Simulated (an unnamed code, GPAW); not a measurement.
**Second-order optical response of MoS2**

How strongly does MoS2 double the frequency of light? The cell is first relaxed with the unnamed code.

Program: GPAW 26.7.0. Level of theory: DFT, PBE, plane-wave PAW (GPAW data sets), scalar-relativistic, independent-particle second-harmonic generation. Results are calculated unless marked as measured.

## (1) The structure

The cell holds 3 atoms: 1 Mo and 2 S. Cell: a = 3.160 Å, b = 3.160 Å, c = 29.962 Å, α = 90.0°, β = 90.0°, γ = 60.0°. It derives from MoS2. One layer cut from layered MoS2. Vacuum lies along c. The height across the vacuum is the one that the program set for its solve, not the one typed.

## (2) Relaxation

The structure was built or cut out here, so it is relaxed before any spectrum is computed.

This step: DFT, PBE, plane-wave PAW, default files, scalar-relativistic, relaxation (unnamed code).

File input.yaml:

```yaml
crystal:
  lattice:
    - [3.1600000023, 0.0, 0.0]
    - [1.5800000012, 2.736640278, 0.0]
    - [0.0, 0.0, 19.08115]
  atoms:
    - { symbol: Mo, position: [0.6666666667, 0.6666666667, 0.50016115] }
    - { symbol: S, position: [0.0, 0.0, 0.41926194] }
    - { symbol: S, position: [0.0, 0.0, 0.58073806] }
  periodic: [true, true, false]
kpoints:
  mp_grid: { grid: [8, 8, 1] }
scf:
  occupations: { method: fermi_dirac, width: 0.05 }
hamiltonian:
  xc: pbe
output:
  forces: true
  stress: true
relax:
  f_tol: 0.02
  max_steps: 50
  cell: {}
```

Run with:

```bash
> dft run input.yaml --threads 1 --pin off --max-ram 4096MiB --backend cpu --events-out ev --progress --plain --runs-dir out
```

Numbers of over 12 decimals in the logs are rounded to 6 here.

Output:

```text
[...]
cell:  # Å, volume = 263.1807 Å³
    - [3.184741, -2.9093502967252652e-11, 0]
    - [1.592371, 2.758067, 0]
    - [0, 0, 29.962300134276]
  atoms:
    - { symbol: Mo, position: [0.666667, 0.666667, 0.318453] }
    - { symbol: S, position: [-9.251858538650677e-17, -1.4391779949442987e-17, 0.266297] }
    - { symbol: S, position: [-9.251858538650677e-17, -1.4391779949442987e-17, 0.370610] }
[key lines of the parts left out:]
SCF converged after 8 iterations
Free energy (F): -6762.815806 eV
Fermi energy:    -5.056780 eV
P = ½ c Tr σ = -0.0056 N/m
```

Run time: 22 s. Hardware: 1 thread of Arm Neoverse V1, shared host; peak memory 0.4 GiB.

With the open boundary the program solves in a cell lengthened to 30.0 Å along the normal; volumes below are of that cell.

Step by step:

```
step  energy less that of the first step (eV)  largest force component (eV/Å)  volume (Å³)
   1                                   0.0000                          0.6409       259.11
   2                                  -0.0215                          0.1581       261.96
   3                                  -0.0231                          0.0136       263.81
   4                                  -0.0233                          0.0010       263.18
  5*                                  -0.0234                          0.0011       263.18
```

Relaxation steps marked * repeat the geometry before them on a plane-wave basis chosen anew for their cell, so energy and pressure can jump there.

Forces are held to the 6 operations that the run works with; a distortion that breaks them can't arise in this run.

```csv
cell as run,before,after,change
a (Å),3.160,3.185,+0.8 %
b (Å),3.160,3.185,+0.8 %
```

The atoms that moved most (Å, along periodic axes as changes of fractional coordinates times the final cell, across vacuum about the mean position):

```csv
atom,dx,dy,dz,length
S3,0.000,0.000,0.023,0.023
S2,0.000,0.000,-0.021,0.021
```

Final coordinates:

```
Mo S
1.0
     3.18474    0.00000    0.00000
     1.59237    2.75807    0.00000
     0.00000    0.00000   29.96230
Mo S
1 2
Cartesian
  3.1847 1.8387 9.5416
  0.0000 0.0000 7.9789
  0.0000 0.0000 11.1043
```

The relaxation ends with a largest force component of 0.0011 eV/Å.

## (3) Ground state

The self-consistent density comes first; it also tells whether there is a gap, which decides the occupations and the need for a Drude term.

This step: DFT, PBE, plane-wave PAW (GPAW data sets), scalar-relativistic, ground state (GPAW 26.7.0).

The cell differs from the one that the last finished run ended in (c 29.962 → 19.081 Å).

File gs.py:

```python
from ase import Atoms
from ase.dft.bandgap import bandgap
from gpaw import GPAW, PW, FermiDirac

atoms = Atoms(['Mo', 'S', 'S'],
              cell=[[3.184741267910, -0.000000000029, 0.000000000000],
                    [1.592370633980, 2.758066842477, 0.000000000000],
                    [0.000000000000, 0.000000000000, 19.081150000000]],
              scaled_positions=[[0.666666666667, 0.666666666667, 0.500000000000],
                                [1.000000000000, 1.000000000000, 0.418101052800],
                                [1.000000000000, 1.000000000000, 0.581898947200]],
              pbc=[True, True, False])
atoms.calc = GPAW(mode=PW(500), xc='PBE', kpts={'size': (8, 8, 1), 'gamma': True},
                  occupations=FermiDirac(0.05), maxiter=150, txt='gs.txt')
print('energy (eV)', atoms.get_potential_energy())
print('Fermi level (eV)', atoms.calc.get_fermi_level())
print('valence electrons', atoms.calc.get_number_of_electrons())
print('gap (eV)', bandgap(atoms.calc, output=None)[0])
print('direct gap (eV)', bandgap(atoms.calc, direct=True, output=None)[0])
atoms.calc.write('gs.gpw')
```

Run with:

```bash
> OMP_NUM_THREADS=1 python gs.py
```

Output:

```text
__  _  _
 | _ |_)|_||  |
 |__||  | ||/\| - 26.7.0

Versions:
  Python: 3.12.14
  ASE:    3.29.0
  Numpy:  2.5.5
  Scipy:  1.18.1
  Libxc:  7.0.0

Input parameters:
  mode=PW(ecut=500.0),
  kpts=MonkhorstPack(size=(8, 8, 1), gamma=True),
  maxiter=150,
  occupations=Occupations(name='fermi-dirac', width=0.05, fixmagmom=False),
  xc=XC(name='PBE')

Diagonalizing LCAO Hamiltonian
Converting LCAO to pw mode

            S

[...]
|         18 |         4.005 |     0.000 |
|         19 |         4.521 |     0.000 |

Gap: 1.815 eV
Transition (v -> c):
  (s=0, k=0, n=12, [0.00, 0.00, 0.00]) -> (s=0, k=4, n=13, [0.38, -0.25, 0.00])
Direct/indirect transitions are different
Direct gap: 1.962 eV
Transition at: (s=0, k=4, n=12, [0.38, -0.25, 0.00])
vacuum-level: 4.303  # V

--- standard output ---
energy (eV) -22.112055
Fermi level (eV) -0.769359
valence electrons 26.0
gap (eV) 1.815069
direct gap (eV) 1.961971
[key lines of the parts left out:]
Converged in 11 steps
Free energy:     -22.112055
dipole moment: (-7.328425, 19.385150, 0.000005)  # |e|*Ang
```

Read-outs, printed or worked out from the files:

| Property | Result |
| --- | --- |
| energy | -22.11 eV |
| Fermi energy | -0.7694 eV |
| gap on the k-mesh | 1.815 eV |
| direct gap on the mesh | 1.962 eV |
| electrons | 26 |

There is a gap, 1.82 eV on this mesh (points off the mesh can give less).

## (4) Momentum matrix elements

First the matrix elements, on the mesh without point-group folding.

This step: DFT, PBE, plane-wave PAW (GPAW data sets), scalar-relativistic, bands at fixed density, momentum matrix elements (GPAW 26.7.0).

File nlo.py:

```python
from ase.dft.bandgap import bandgap
from gpaw import GPAW, FermiDirac
from gpaw.nlopt.matrixel import make_nlodata

calc = GPAW('gs.gpw').fixed_density(kpts={'size': (18, 18, 1), 'gamma': True}, nbands=35, convergence={'bands': 29},
                                    occupations=FermiDirac(0.001), symmetry={'point_group': False, 'time_reversal': True}, txt='nlo.txt')
print('gap (eV)', bandgap(calc, output=None)[0])
print('direct gap (eV)', bandgap(calc, direct=True, output=None)[0])
print('top band over the Fermi level (eV)', min(calc.get_eigenvalues(kpt=k)[28] for k in range(len(calc.get_ibz_k_points()))) - calc.get_fermi_level())
calc.write('nlo.gpw', mode='all')
make_nlodata('nlo.gpw', ni=1, nf=29).write('mml.npz')
```

Run with:

```bash
> OMP_NUM_THREADS=1 python nlo.py
```

Output:

```text
Diagonalizing LCAO Hamiltonian
Converting LCAO to pw mode
convergence criteria:
- Maximum integral of absolute [eigenst]ate change: 4e-08 eV^2 / valence electron
maximum number of iterations: 150

SCF iterations
|iter     |      energy | eigst |  dens |
|iter:   1||             | +2.71 |       |
|iter:   2||             | +1.31 |       |
|iter:   3||             | +0.44 |       |
[...]
|iter:  11||             | -6.07 |       |
|iter:  12||             | -6.79 |       |
|iter:  13||             | -7.42c|       |
SCF steps: 13
  __  _  _
 | _ |_)|_||  |
[...]
Python: 3.12.14
  ASE:    3.29.0
  Numpy:  2.5.5
  Scipy:  1.18.1
  Libxc:  7.0.0

Input parameters:
  mode=PW(ecut=500.0),
  convergence={'bands': 29},
  gpts=array([ 18,  18, 100]),
  kpts=MonkhorstPack(size=(18, 18, 1), gamma=True),
  maxiter=150,
  nbands=35,
  occupations=Occupations(name='fermi-dirac', width=0.001, fixmagmom=False),
  parallel={},
  symmetry=Symmetry(point_group=False),
  xc=XC(name='PBE')

--- standard output ---
gap (eV) 1.638586
direct gap (eV) 1.658210
top band over the Fermi level (eV) 11.193700
Calculating momentum matrix elements for spin channel 0.
```

Read-outs, printed or worked out from the files:

```
direct gap on the mesh : 1.658 eV
```

## (5) Second-harmonic generation

The second-order response, which needs sums over three bands.

This step: DFT, PBE, plane-wave PAW (GPAW data sets), scalar-relativistic, independent-particle second-harmonic generation (GPAW 26.7.0).

File shg.py:

```python
import numpy as np
from gpaw.mpi import world
from gpaw.nlopt.basic import NLOData
from gpaw.nlopt.shg import get_shg

nlodata = NLOData.load('mml.npz', comm=world)
w = np.linspace(0.05, 6, 121)
for pol in ['xxy', 'xxz', 'zxx']:
    x = get_shg(nlodata, freqs=w, eta=0.05, pol=pol, eshift=0, gauge='lg', out_name=f'shg_{pol}.npy')
    np.savetxt(f'shg_{pol}.txt', np.c_[w, x[1].real * 1e12, x[1].imag * 1e12], fmt='%.5g', header='eV, Re and Im chi(2) in pm/V')
```

Run with:

```bash
> OMP_NUM_THREADS=1 python shg.py
```

Output:

```text

--- standard output ---
Calculating SHG spectrum (in 1 cores).
Calculation in the lg gauge for element xxy.

Calculating SHG spectrum (in 1 cores).
Calculation in the lg gauge for element xxz.

Calculating SHG spectrum (in 1 cores).
Calculation in the lg gauge for element zxx.
```

Numbers from this step:

| Item | Value |
| --- | --- |
| largest chi(2) component at low energy | 97.38 nm pm/V |
| largest chi(2) at a resonance | 762.6 nm pm/V |

Table of |χ(2)(−2ω;ω,ω)| by pump photon energy; values in nm pm/V:

```
pump photon energy (eV)   xxy     xxz     zxx
                    0.2   102  1.1e-4  1.1e-5
                    0.4   121  1.3e-4  1.1e-5
                    0.6   168  2.2e-4  1.3e-5
                    0.8   338  7.1e-4  1.6e-5
                    1.0   252  6.3e-4  2.0e-5
                    1.2   277  1.3e-4  2.8e-5
                    1.4   434  8.9e-5  4.5e-5
                    1.6   283  2.7e-4  2.1e-4
                    1.8   579  2.0e-4  1.8e-4
                    2.0   497  4.6e-5  2.5e-4
                    2.2   461  6.7e-5  2.8e-4
                    2.4   435  2.9e-5  7.1e-5
                    2.6   583  5.0e-5  9.7e-5
                    2.8   707  3.6e-5  4.1e-5
                    3.0   674  2.9e-5  6.0e-5
                    3.2   585  8.2e-6  2.8e-5
                    3.4   144  4.1e-5  8.6e-5
                    3.6   193  3.6e-5  7.1e-5
                    3.8  68.9  2.2e-5  2.4e-5
                    4.0   110  1.9e-5  1.7e-5
                    4.2   114  3.1e-5  4.8e-5
                    4.4  83.1  4.1e-5  3.5e-5
                    4.6  45.0  2.8e-5  1.7e-5
                    4.8  35.3  7.5e-6  3.6e-5
                    5.0  76.4  2.9e-5  4.5e-6
                    5.2  19.6  1.4e-5  6.6e-5
                    5.4  79.0  2.8e-5  1.7e-5
                    5.6   144  9.3e-6  1.3e-5
                    5.8   109  1.9e-5  4.1e-5
                    6.0  65.6  4.2e-5  1.3e-5
```

## (6) Results

- largest chi(2) component at low energy (second-harmonic generation, xxy): 97.4 nm pm/V

**Reading.** The largest component at low energy is 97.4 nm pm/V; the highest resonance of the components run reaches 763 nm pm/V on the program's fine grid, a height that hangs on mesh and broadening. Heights and fine structure depend on the k-mesh and the broadening typed. These are independent-particle sums without local fields or excitons, and a gap that is too small makes χ(2) too large. The scripts print values over the cell's volume; the tables give them times the cell height, 1.91 nm. Besides steps told in other documents, this task had 1 run with a known fault of program or setting; those not told in a step above aren't shown.

[Machine, clock and banner lines and Python warnings are left out of the logs.]

[Logs are printed without paths, hosts, clocks, repeated set-up lines and the standing remarks that a program may print on its own settings, such as how far it seeks lower states.]

[Hosts, paths, dates, database ids (printed as entryN), source tags and the programs' standing remarks are cut or masked in the printed files.]
